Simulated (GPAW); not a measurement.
# I K edge of CsI (Pm-3m): cell size and cost

How large a supercell does the I K edge of CsI (Pm-3m) need, and what does it cost? The absorber has 8 Cs at 3.95 Å (cubic, site symmetry m-3m).

The runs were made apart and are set side by side; the one with the holes farthest apart serves as the reference. All curves get a further Gaussian of 1.5 eV full width, so that line shapes and meshes matter less.

### 1. Cost and result by level

| run | hole distance (Å) | k mesh | core time | raw zero (eV) | zero less the added terms (eV) | r.m.s. from the reference after the best shift (%) |
| --- | --- | --- | --- | --- | --- | --- |
| GPAW LDA, 4 atoms | 6.5 | 4×4×4 | 70 s | 33235.4 | - | 1 |
| GPAW LDA, 8 atoms | 7.9 | 3×3×3 | 8.4 min | 33235.5 | - | - |

Times are from shared hosts.

| E (eV) | GPAW LDA, 4 atoms | GPAW LDA, 8 atoms |
| --- | --- | --- |
| -2.00 | 0.32 | 0.34 |
| -1.25 | 0.39 | 0.41 |
| -0.50 | 0.47 | 0.49 |
| 0.25 | 0.54 | 0.57 |
| 1.00 | 0.62 | 0.64 |
| 1.75 | 0.70 | 0.72 |
| 2.50 | 0.76 | 0.78 |
| 3.25 | 0.83 | 0.84 |
| 4.00 | 0.88 | 0.89 |
| 4.75 | 0.92 | 0.93 |
| 5.50 | 0.95 | 0.96 |
| 6.25 | 0.98 | 0.98 |
| 7.00 | 1.00 | 1.00 |
| 7.75 | 1.01 | 1.01 |
| 8.50 | 1.02 | 1.02 |
| 9.25 | 1.03 | 1.03 |
| 10.00 | 1.04 | 1.03 |
| 10.75 | 1.05 | 1.04 |
| 11.50 | 1.06 | 1.06 |
| 12.25 | 1.08 | 1.07 |
| 13.00 | 1.09 | 1.08 |
| 13.75 | 1.10 | 1.10 |
| 14.50 | 1.12 | 1.11 |
| 15.25 | 1.13 | 1.12 |
| 16.00 | 1.14 | 1.13 |
| 16.75 | 1.15 | 1.14 |
| 17.50 | 1.16 | 1.15 |
| 18.25 | 1.17 | 1.16 |
| 19.00 | 1.17 | 1.16 |
| 19.75 | 1.18 | 1.17 |
| 20.50 | 1.18 | 1.17 |
| 21.25 | 1.19 | 1.18 |
| 22.00 | 1.19 | 1.18 |
| 22.75 | 1.19 | 1.18 |
| 23.50 | 1.19 | 1.18 |
| 24.25 | 1.19 | 1.17 |
| 25.00 | 1.18 | 1.17 |
| 25.75 | 1.18 | 1.16 |
| 26.50 | 1.17 | 1.15 |
| 27.25 | 1.16 | 1.13 |
| 28.00 | 1.14 | 1.12 |
| 28.75 | 1.13 | 1.10 |
| 29.50 | 1.11 | 1.08 |
| 30.25 | 1.09 | 1.06 |
| 31.00 | 1.08 | 1.04 |

### 2. Reading

The smallest cell differs from the reference by 1 % r.m.s. after a shift of 0.2 eV at 0.14 of its cost, so it already gives the shape. Its highest intensity below 24 eV lies at 23.0 eV against 22.6 eV. Whether the reference itself is converged wasn't tested.

The script folds with a Gaussian, whereas the core hole's own line is a Lorentzian, so the onset is too steep and the first peak too high. Lifetime broadening is put in by hand, and intensities beyond about 20 eV depend on it. The structures are entries of the Crystallography Open Database, used as given.

Measured cost of this study's runs, whether or not they are used above (GPAW, LDA, CsI, cutoff 430 eV), on shared hosts:

| run | atoms | k-mesh | spectrum's k-mesh | empty bands | core hole | hardware | wall time |
| --- | --- | --- | --- | --- | --- | --- | --- |
| SCF | 2 | 6×6×6 | – | – | – | 4 MPI ranks of Arm Neoverse V2 | 6 s |
| SCF | 8 | 3×3×3 | – | – | – | 4 MPI ranks of Arm Neoverse V2 | 9.8 s |
| core-level spectrum | 8 | 3×3×3 | 3×3×3 | 229 | FCH | 4 MPI ranks of Arm Neoverse V2 | 2.1 min |
| SCF | 2 | 4×4×4 | – | – | – | 4 MPI ranks of Arm Neoverse V2 | 3.6 s |
| SCF | 2 | 6×6×6 | – | – | – | 4 MPI ranks of Intel Xeon Platinum 8488C (Sapphire Rapids) | 5.4 s |
| SCF | 4 | 4×4×4 | – | – | – | 4 MPI ranks of Intel Xeon Platinum 8488C (Sapphire Rapids) | 6.4 s |
| core-level spectrum | 4 | 4×4×4 | 4×4×4 | 116 | FCH | 4 MPI ranks of Intel Xeon Platinum 8488C (Sapphire Rapids) | 18 s |
| SCF | 2 | 4×4×4 | – | – | – | 4 MPI ranks of Intel Xeon Platinum 8488C (Sapphire Rapids) | 4.8 s |

[Hosts, paths, dates, database ids (printed as entryN), source tags and the programs' standing remarks are cut or masked in the printed files.]
